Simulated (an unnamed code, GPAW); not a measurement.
## ZrS2 (model structure) sheet: optical absorption

Aim: how much light one layer of ZrS2 (model structure) absorbs, and at which energies. The structure is a model built here, which may or may not match a known phase. The cell is first relaxed with the unnamed code.

Method: DFT, LDA, plane-wave PAW (GPAW data sets), scalar-relativistic, RPA, optical limit, in GPAW 26.7.0.

This is a report of a sequence of runs, with most program output left out.

### Step 1. The structure

The cell holds 3 atoms: 1 Zr and 2 S. Its edges and angles: a = 3.536 Å, b = 3.536 Å, c = 29.703 Å, α = 90.0°, β = 90.0°, γ = 120.0°. All Ti replaced by Zr in a single layer of TiS2. Vacuum lies along c. The height across the vacuum is the one that the program set for its solve, not the one typed.

As a file:

```cif
data_structure
_symmetry_space_group_name_H-M 'P 1'
_symmetry_Int_Tables_number 1
_cell_length_a 3.5365
_cell_length_b 3.5365
_cell_length_c 29.7028
_cell_angle_alpha 90.000
_cell_angle_beta 90.000
_cell_angle_gamma 120.000
_cell_volume 321.72
loop_
_atom_site_label
_atom_site_type_symbol
_atom_site_fract_x
_atom_site_fract_y
_atom_site_fract_z
_atom_site_occupancy
Zr1 Zr 0.00000 0.00000 0.31727 1
S2 S 0.33333 0.66667 0.26759 1
S3 S 0.66667 0.33333 0.36695 1
```

### Step 2. Relaxation

The structure was built or cut out here, so it is relaxed before any spectrum is computed.

This step: DFT, LDA, plane-wave PAW, default files, scalar-relativistic, relaxation (unnamed code).

The input, input.yaml:

```yaml
crystal:
  lattice:
    - [3.5364918917, 2.9e-09, 0.0]
    - [-1.7682459484, 3.0626918171, 0.0]
    - [0.0, 0.0, 18.8475]
  atoms:
    - { symbol: Zr, position: [0.0, 0.0, 0.5] }
    - { symbol: S, position: [0.3333333333, 0.6666666667, 0.42170327] }
    - { symbol: S, position: [0.6666666667, 0.3333333333, 0.57829673] }
  periodic: [true, true, false]
kpoints:
  mp_grid: { grid: [7, 7, 1] }
scf:
  occupations: { method: fermi_dirac, width: 0.05 }
hamiltonian:
  xc: lda
output:
  forces: true
  stress: true
relax:
  f_tol: 0.02
  max_steps: 50
  cell: {}
```

Started as:

```bash
> dft run input.yaml --threads 1 --pin off --max-ram 4096MiB --backend cpu --events-out ev --progress --plain --runs-dir out
```

Wall time 24 s (1 thread of AMD EPYC 7R43, shared host); peak memory 0.47 GiB.

With the open boundary the program solves in a cell lengthened to 29.7 Å along the normal; volumes below are of that cell.

The steps of the relaxation:

| step | energy less that of the first step (eV) | largest force component (eV/Å) | volume (Å³) |
| --- | --- | --- | --- |
| 1 | 0.0000 | 0.0300 | 321.72 |
| 2 | -0.0256 | 0.1407 | 336.38 |
| 3 | -0.0243 | 0.1900 | 336.17 |
| 4 | -0.0276 | 0.0062 | 335.40 |
| 5 | -0.0277 | 0.0006 | 334.85 |
| 6* | -0.0281 | 0.0008 | 334.85 |

Relaxation steps marked * repeat the geometry before them on a plane-wave basis chosen anew for their cell, so energy and pressure can jump there. Relaxation step 3 was tried and not accepted.

The run keeps the 12 symmetry operations that it works with, so distortions that break them were not tested.

| cell as run | before | after | change |
| --- | --- | --- | --- |
| a (Å) | 3.536 | 3.608 | +2.0 % |
| b (Å) | 3.536 | 3.608 | +2.0 % |

The atoms that moved most (Å, along periodic axes as changes of fractional coordinates times the final cell, across vacuum about the mean position):

| atom | dx | dy | dz | length |
| --- | --- | --- | --- | --- |
| S3 | 0.000 | 0.000 | -0.036 | 0.036 |
| S2 | 0.000 | 0.000 | 0.036 | 0.036 |

Final coordinates:

```
Zr S
1.0
     3.60794    0.00000    0.00000
    -1.80397    3.12456    0.00000
     0.00000    0.00000   29.70279
Zr S
1 2
Cartesian
  0.0000 0.0000 9.4238
  0.0000 2.0830 7.9844
  1.8040 1.0415 10.8631
```

The relaxation ends with a largest force component of 7.9e-4 eV/Å.

### Step 3. Ground state

The self-consistent density comes first; it also tells whether there is a gap, which decides the occupations and the need for a Drude term.

This step: DFT, LDA, plane-wave PAW (GPAW data sets), scalar-relativistic, ground state (GPAW 26.7.0).

The cell differs from the one that the last finished run ended in (c 29.703 → 18.848 Å).

The input, gs.py:

```python
from ase import Atoms
from ase.dft.bandgap import bandgap
from gpaw import GPAW, PW, FermiDirac

atoms = Atoms(['Zr', 'S', 'S'],
              cell=[[3.607936211612, 0.000000003001, 0.000000000000],
                    [-1.803968108405, 3.124564412989, 0.000000000000],
                    [0.000000000000, 0.000000000000, 18.847500000000]],
              scaled_positions=[[1.000000000000, 1.000000000000, 0.500000000000],
                                [0.333333333333, 0.666666666667, 0.423629261300],
                                [0.666666666667, 0.333333333333, 0.576370738700]],
              pbc=[True, True, False])
atoms.calc = GPAW(mode=PW(500), xc='LDA', kpts={'size': (7, 7, 1), 'gamma': True},
                  occupations=FermiDirac(0.05), maxiter=150, txt='gs.txt')
print('energy (eV)', atoms.get_potential_energy())
print('Fermi level (eV)', atoms.calc.get_fermi_level())
print('valence electrons', atoms.calc.get_number_of_electrons())
print('gap (eV)', bandgap(atoms.calc, output=None)[0])
print('direct gap (eV)', bandgap(atoms.calc, direct=True, output=None)[0])
atoms.calc.write('gs.gpw')
```

Started as:

```bash
> OMP_NUM_THREADS=1 python gs.py
```

Numbers from this step:

- energy: -22.17 eV
- Fermi energy: -2.414 eV
- gap on the k-mesh: 1.010 eV
- direct gap on the mesh: 1.560 eV
- electrons: 24

There is a gap, 1.01 eV on this mesh (points off the mesh can give less), so no carriers' term is needed.

### Step 4. Bands for the response

The response needs many more empty bands than the density does.

This step: DFT, LDA, plane-wave PAW (GPAW data sets), scalar-relativistic, bands at fixed density (GPAW 26.7.0).

The input, nscf.py:

```python
from ase.dft.bandgap import bandgap
from gpaw import GPAW, FermiDirac

calc = GPAW('gs.gpw').fixed_density(kpts={'size': (18, 18, 1), 'gamma': True}, nbands=55, convergence={'bands': 49},
                                    occupations=FermiDirac(0.001), txt='nscf.txt')
print('gap (eV)', bandgap(calc, output=None)[0])
print('direct gap (eV)', bandgap(calc, direct=True, output=None)[0])
print('top band over the Fermi level (eV)', min(calc.get_eigenvalues(kpt=k)[48] for k in range(len(calc.get_ibz_k_points()))) - calc.get_fermi_level())
calc.write('full.gpw', mode='all')
```

Started as:

```bash
> OMP_NUM_THREADS=1 python nscf.py
```

Numbers from this step:

| Quantity | Value |
| --- | --- |
| gap on the k-mesh | 0.9708 eV |

### Step 5. Dielectric function, RPA

Transitions between filled and empty bands, summed over the zone, give the optical response, so mesh, band count and broadening shape it.

The induced potential is part of this response.

This step: DFT, LDA, plane-wave PAW (GPAW data sets), scalar-relativistic, RPA, optical limit (GPAW 26.7.0).

The input, df.py:

```python
from gpaw.response.df import DielectricFunction

df = DielectricFunction('full.gpw', frequencies={'type': 'nonlinear', 'domega0': 0.03, 'omega2': 8},
                        ecut=50,
                        eta=0.15,
                        nbands=49,
                        truncation='2D',
                        txt='df.txt')
for direction in ['x', 'z']:
    df.get_polarizability(xc='RPA', direction=direction, filename=f'df_{direction}.csv')
```

Started as:

```bash
> OMP_NUM_THREADS=1 python df.py
```

Read-outs, printed or worked out from the files:

```
static polarisability along x : 4.755 Å
strongest absorbance peak     : 5.763 eV
peak absorbance               : 15.11 %
```

The absorbance of the free sheet, E ∥ x has structure finer than the step of the table below, so its rows give means over 0.5 eV, whole bins alone (the curve runs from 0 to 15.0 eV). Peaks (eV: height): 2.36: 10.8, 5.77: 15.1, 9.55: 9.59, 13.17: 6.14.

Values under the direct gap are tails of Lorentzian lines. Absorbance of the free sheet, E ∥ x against photon energy; means over each step:

| photon energy (eV) | absorbance of the free sheet, E ∥ x (%) |
| --- | --- |
| 0.5 | 0.0368 |
| 1.0 | 0.216 |
| 1.5 | 1.58 |
| 2.0 | 7.01 |
| 2.5 | 9.22 |
| 3.0 | 4.94 |
| 3.5 | 3.46 |
| 4.0 | 5.28 |
| 4.5 | 7.21 |
| 5.0 | 10.4 |
| 5.5 | 13.0 |
| 6.0 | 14.5 |
| 6.5 | 13.2 |
| 7.0 | 9.60 |
| 7.5 | 7.36 |
| 8.0 | 7.32 |
| 8.5 | 7.60 |
| 9.0 | 7.82 |
| 9.5 | 8.84 |
| 10.0 | 7.56 |
| 10.5 | 7.11 |
| 11.0 | 5.46 |
| 11.5 | 4.66 |
| 12.0 | 4.39 |
| 12.5 | 4.58 |
| 13.0 | 5.72 |
| 13.5 | 5.70 |
| 14.0 | 5.58 |
| 14.5 | 5.43 |

The Im polarisability per area has structure finer than the step of the table below, so its rows give means over 0.5 eV, whole bins alone (the curve runs from 0 to 15.0 eV). Peaks (eV: height): E ∥ x 2.28: 8.30, 5.77: 4.89; E ∥ z 12.34: 0.303, 13.77: 0.252.

Values under the direct gap are tails of Lorentzian lines. Im polarisability per area against photon energy; means over each step:

| photon energy (eV) | E ∥ x (Å) | E ∥ z (Å) |
| --- | --- | --- |
| 0.5 | 0.105 | 2.6e-4 |
| 1.0 | 0.325 | 5.6e-4 |
| 1.5 | 1.61 | 0.00103 |
| 2.0 | 5.87 | 0.00274 |
| 2.5 | 6.52 | 0.00713 |
| 3.0 | 2.74 | 0.00765 |
| 3.5 | 1.61 | 0.0166 |
| 4.0 | 2.18 | 0.0155 |
| 4.5 | 2.72 | 0.0121 |
| 5.0 | 3.67 | 0.0140 |
| 5.5 | 4.30 | 0.0174 |
| 6.0 | 4.47 | 0.0171 |
| 6.5 | 3.70 | 0.0385 |
| 7.0 | 2.41 | 0.0492 |
| 7.5 | 1.67 | 0.0482 |
| 8.0 | 1.55 | 0.0534 |
| 8.5 | 1.53 | 0.0664 |
| 9.0 | 1.48 | 0.0693 |
| 9.5 | 1.61 | 0.0568 |
| 10.0 | 1.29 | 0.0714 |
| 10.5 | 1.15 | 0.107 |
| 11.0 | 0.827 | 0.124 |
| 11.5 | 0.668 | 0.168 |
| 12.0 | 0.602 | 0.252 |
| 12.5 | 0.604 | 0.272 |
| 13.0 | 0.734 | 0.215 |
| 13.5 | 0.705 | 0.233 |
| 14.0 | 0.664 | 0.221 |
| 14.5 | 0.622 | 0.186 |

The Re polarisability per area by photon energy:

| photon energy (eV) | E ∥ x (Å) | E ∥ z (Å) |
| --- | --- | --- |
| 0.0 | 4.75 | 0.345 |
| 0.5 | 4.91 | 0.346 |
| 1.0 | 5.51 | 0.347 |
| 1.5 | 7.10 | 0.349 |
| 2.0 | 7.02 | 0.354 |
| 2.5 | 0.00429 | 0.356 |
| 3.0 | 0.444 | 0.359 |
| 3.5 | 1.43 | 0.365 |
| 4.0 | 2.45 | 0.359 |
| 4.5 | 2.15 | 0.364 |
| 5.0 | 2.50 | 0.376 |
| 5.5 | 1.35 | 0.380 |
| 6.0 | -0.185 | 0.394 |
| 6.5 | -1.33 | 0.420 |
| 7.0 | -1.78 | 0.397 |
| 7.5 | -1.09 | 0.405 |
| 8.0 | -0.739 | 0.411 |
| 8.5 | -0.787 | 0.431 |
| 9.0 | -0.642 | 0.416 |
| 9.5 | -0.651 | 0.438 |
| 10.0 | -0.854 | 0.474 |
| 10.5 | -0.940 | 0.488 |
| 11.0 | -0.916 | 0.505 |
| 11.5 | -0.756 | 0.531 |
| 12.0 | -0.581 | 0.526 |
| 12.5 | -0.466 | 0.408 |
| 13.0 | -0.394 | 0.432 |
| 13.5 | -0.482 | 0.450 |
| 14.0 | -0.533 | 0.406 |
| 14.5 | -0.487 | 0.485 |

### Step 6. Results

| Quantity | Value |
| --- | --- |
| static polarisability along x | 4.75 Å |
| strongest absorbance peak | 5.76 eV |
| peak absorbance | 15.1 % |

In words: At this level (LDA, RPA) the ZrS2 sheet has a static in-plane polarisability of 4.75 Å and absorbs 10.5 % of green light at normal incidence. In the base run the highest peak of the absorbance is 15.1 % of normally incident light, at 5.76 eV (E ∥ x, up to 15 eV). On the mesh the gap is 0.97 eV and the least direct gap 1.56 eV, so on this mesh the band edges lie at different points. Excitons and phonon-assisted transitions are missing; LDA gaps are as a rule too small, which pulls the onset down and the polarisability up. The sum runs over mesh points, so small or evenly spaced maxima can still be ripples of the mesh. GPAW gives the polarisability directly, with the Coulomb interaction cut off across the sheet. In this version of GPAW the matrix elements of the optical limit are incomplete, which can lower ε − 1 by up to a tenth where first-row anions or d states rule, and shift it by more in d metals.

[Machine, clock and banner lines and Python warnings are left out of the logs.]

[Logs are printed without paths, hosts, clocks, repeated set-up lines and the standing remarks that a program may print on its own settings, such as how far it seeks lower states.]

[Hosts, paths, dates, database ids (printed as entryN), source tags and the programs' standing remarks are cut or masked in the printed files.]
